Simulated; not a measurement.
## MnAu: exchange against strain, a fit and a prediction

How does one exchange coupling of MnAu follow strain? One row of the series is withheld as a test of the fit.

Method: PBEsol; plane-wave spin-polarised DFT, collinear, PAW, exchange couplings from one run's states; PAW set soft_1.

## 1. Starting point

Symmetry: Pm-3m, No. 221, cubic system. Conventional cell: a = 3.208 Å, b = 3.208 Å, c = 3.208 Å, α = 90.00°, β = 90.00°, γ = 90.00°. Mn has 8 Au at 2.78 Å nearest. Nearest to Au lie 8 Mn at 2.78 Å. Farther neighbours are not listed.

Coordinates:

```cif
data_structure
_symmetry_space_group_name_H-M 'P 1'
_symmetry_Int_Tables_number 1
_cell_length_a 6.4155
_cell_length_b 4.5365
_cell_length_c 4.5365
_cell_angle_alpha 60.000
_cell_angle_beta 45.000
_cell_angle_gamma 45.000
_cell_volume 66.01
loop_
_atom_site_label
_atom_site_type_symbol
_atom_site_fract_x
_atom_site_fract_y
_atom_site_fract_z
_atom_site_occupancy
Mn1 Mn 0.75000 0.50000 0.50000 1
Mn2 Mn 0.25000 0.50000 0.50000 1
Au3 Au 0.00000 0.00000 0.00000 1
Au4 Au 0.50000 0.00000 0.00000 1
```

## 2. The reference run

Contents of input.yaml:

```yaml
crystal:
  lattice:
    - [6.41551614, 0.0, 0.0]
    - [3.20775807, 3.20775807, 0.0]
    - [3.20775807, 0.0, 3.20775807]
  atoms:
    - { symbol: Mn, position: [0.75, 0.5, 0.5], spin: 3.9 }
    - { symbol: Mn, position: [0.25, 0.5, 0.5], spin: -3.9 }
    - { symbol: Au, position: [0.0, 0.0, 0.0] }
    - { symbol: Au, position: [0.5, 0.0, 0.0] }
magnetization:
  spin_polarized: true
kpoints:
  mp_grid: { grid: [6, 12, 12] }
  band_path:
    path:
      - [0.0, 0.0, 0.0]
      - [0.0, 0.5, 0.0]
      - [0.25, 0.625, 0.25]
      - [0.75, 0.75, 0.375]
      - [0.0, 0.0, 0.0]
      - [0.5, 0.5, 0.5]
      - [0.5, 0.75, 0.25]
    npoints: 11
hamiltonian:
  xc: pbesol
  pseudopotentials: { kind: paw, paw: { folder: soft_1 }, xc_functional: pbe }
scf:
  occupations: { method: fermi_dirac, width: 0.1 }
  lower_state_search: "off"
output:
  write_bands: true
  eigenstates:
    nscf_kmesh: { grid: [6, 12, 12] }
    top_band: c68
    exchange_couplings: { magnetic: [{ species: Mn }] }
checkpoint:
  read: ground.run
```

Command:

```console
$ dft run input.yaml --threads 4 --pin off --max-ram 8192MiB --backend cpu --events-out ev --progress --plain --runs-dir out
```

Numbers of over 12 decimals in the logs are rounded to 6 here.

The program printed:

```text
[...]
k-point 0 ↑: bands = [... 30 lower, 14.9801, 14.9801, 17.7538, 17.7538, 17.7538, 18.6356, 18.6356, 20.2995, ... 8 higher]
  k-point 1 ↑: bands = [... 30 lower, 14.9462, 14.9840, 17.6430, 17.6492, 17.6492, 18.5826, 18.6138, 20.3981, ... 8 higher]
  k-point 2 ↑: bands = [... 30 lower, 14.8482, 14.9923, 17.3961, 17.3961, 17.4296, 18.4148, 18.5547, 20.5708, ... 8 higher]
  k-point 43 ↓: bands = [... 30 lower, 15.1141, 15.1141, 15.5724, 17.5830, 17.5830, 18.3890, 18.4286, 18.4286, ... 8 higher]
[key lines of the parts left out:]
SCF converged after 2 iterations
Magnetization: -0.0000 μB (34.0000 up, 34.0000 down)
Free energy (F): -33755.008057 eV
Fermi energy:    17.123259 eV
```

Wall time 2.7 min (4 threads of Arm Neoverse V2, shared host); peak memory 1.7 GiB; 11 min of CPU time.

The state is antiferromagnetic, the couplings are taken by the formula for constrained moments, and E = −Σ J_ij e_i·e_j over ordered pairs of unit vectors. The series follows the Mn–Mn pairs at 5.56 Å that are the strongest in this run. The other runs scale the cell and the atoms with it by 1 + ε, without relaxing, and converge the same order anew.

## 3. The series

| strain ε (%) | J (meV) | mean-field temperature (K) | largest moment (μB) | cheapest rotation on the mesh | gap |
| --- | --- | --- | --- | --- | --- |
| -4 | -14.21 | 994 | 3.60 | negative | none |
| -2 | -13.01 | 968 | 3.76 | negative | none |
| -1 | ? | ? | ? | ? | ? |
| 0 | -11.55 | 910 | 3.90 | negative | none |
| +1 | -10.9 | 881 | 3.97 | negative | none |
| +2 | -10.27 | 845 | 4.03 | negative | none |
| +4 | -9.061 | 759 | 4.14 | negative | none |

The cheapest rotation is the lowest energy of a small turn of the moments; a negative one marks a state that is not the lowest by its couplings. Wanted: J at strain ε = -1 %.

## 4. The fit

J is a net of several terms, and no law is assured; as a first guess try a power of the distance, |J| ∝ d^(−n), a straight line of ln|J| against ln(1 + ε): ln|J| = a + b ln(1 + ε), with n = −b.

| x = ln(1 + ε) | y = ln\|J\| | x − x̄ | y − ȳ | fit |
| --- | --- | --- | --- | --- |
| -0.04082 | 2.654 | -0.0421 | 0.223 | 2.670 |
| -0.02020 | 2.566 | -0.0215 | 0.134 | 2.553 |
| 0 | 2.447 | -0.00132 | 0.0153 | 2.439 |
| 0.009950 | 2.389 | 0.00863 | -0.0426 | 2.383 |
| 0.01980 | 2.329 | 0.0185 | -0.102 | 2.327 |
| 0.03922 | 2.204 | 0.0379 | -0.227 | 2.217 |

With x̄ = 0.001325 and ȳ = 2.431, least squares gives b = Σ(x − x̄)(y − ȳ)/Σ(x − x̄)² = -5.659 and a = ȳ − b x̄ = 2.439. At x = -0.01005 the line gives y = 2.496, so J = -12.1 meV.

## 5. Results

```yaml
j_predicted_by_the_fit: -12.1 meV
j_of_the_withheld_run: -12.2 meV
mean_field_temperature_of_the_withheld_run: 934 K
largest_moment_of_the_withheld_run: 3.83 μB
its_cheapest_rotation_and_gap: negative, none
```

The fit predicts -12.1 meV, and the withheld run gave -12.2 meV: a miss of under 1 %. The line holds the rows used within 2 % of J. The mean exponent is n = 5.7; between neighbouring rows it runs from 4.3 to 6.5. In 7 of the 7 runs the program gave no Tyablikov temperature (state not lowest). In every row the state is not the lowest by its own couplings, so another order may lie lower. Where the cheapest rotation is negative the state is not the lowest by its own couplings, or nearly so, and the mean-field temperature can be that of another order; the fit is made on J alone.

What this leaves open: Computed site moments are counted inside spheres whose size follows the cell. Atoms were strained with the cell and not relaxed. Temperatures are mean-field values for classical spins, which lie above the model's own transition. Against total energies, these couplings put the other orders at -36 meV («antiferro q=(0,0,1/2) +−», self-consistent 3.9), 130 meV («ferro +», self-consistent 105) and 185 meV («antiferro q=(0,1/2,1/2) +−», self-consistent 181) a magnetic atom above «antiferro q=(1/2,1/2,1/2) +−» (free energies at a smearing of 0.1 eV; pairs out to 11.1 Å, the last 1 Å of which moves the sums by up to 23 meV; q in fractions of the reciprocal vectors of the smallest cell). The cell is a computed entry of a database, at its computed volume; whether it is the phase that this substance takes at low temperature was not checked, so the results belong to this structure alone. The program's own search for lower states was off in the run that this rests on.

[Logs and program files are shortened in this print: banners, set-up blocks, solver, clock and traceback lines can be left out without a mark of their own.]

[Logs are printed without paths, hosts, clocks, repeated set-up lines and the standing remarks that a program may print on its own settings, such as how far it seeks lower states.]

[Hosts, paths, dates, database ids (printed as entryN), source tags and the programs' standing remarks are cut or masked in the printed files.]

[Where a cell is said to come from a database of computed structures, the database is the Materials Project.]
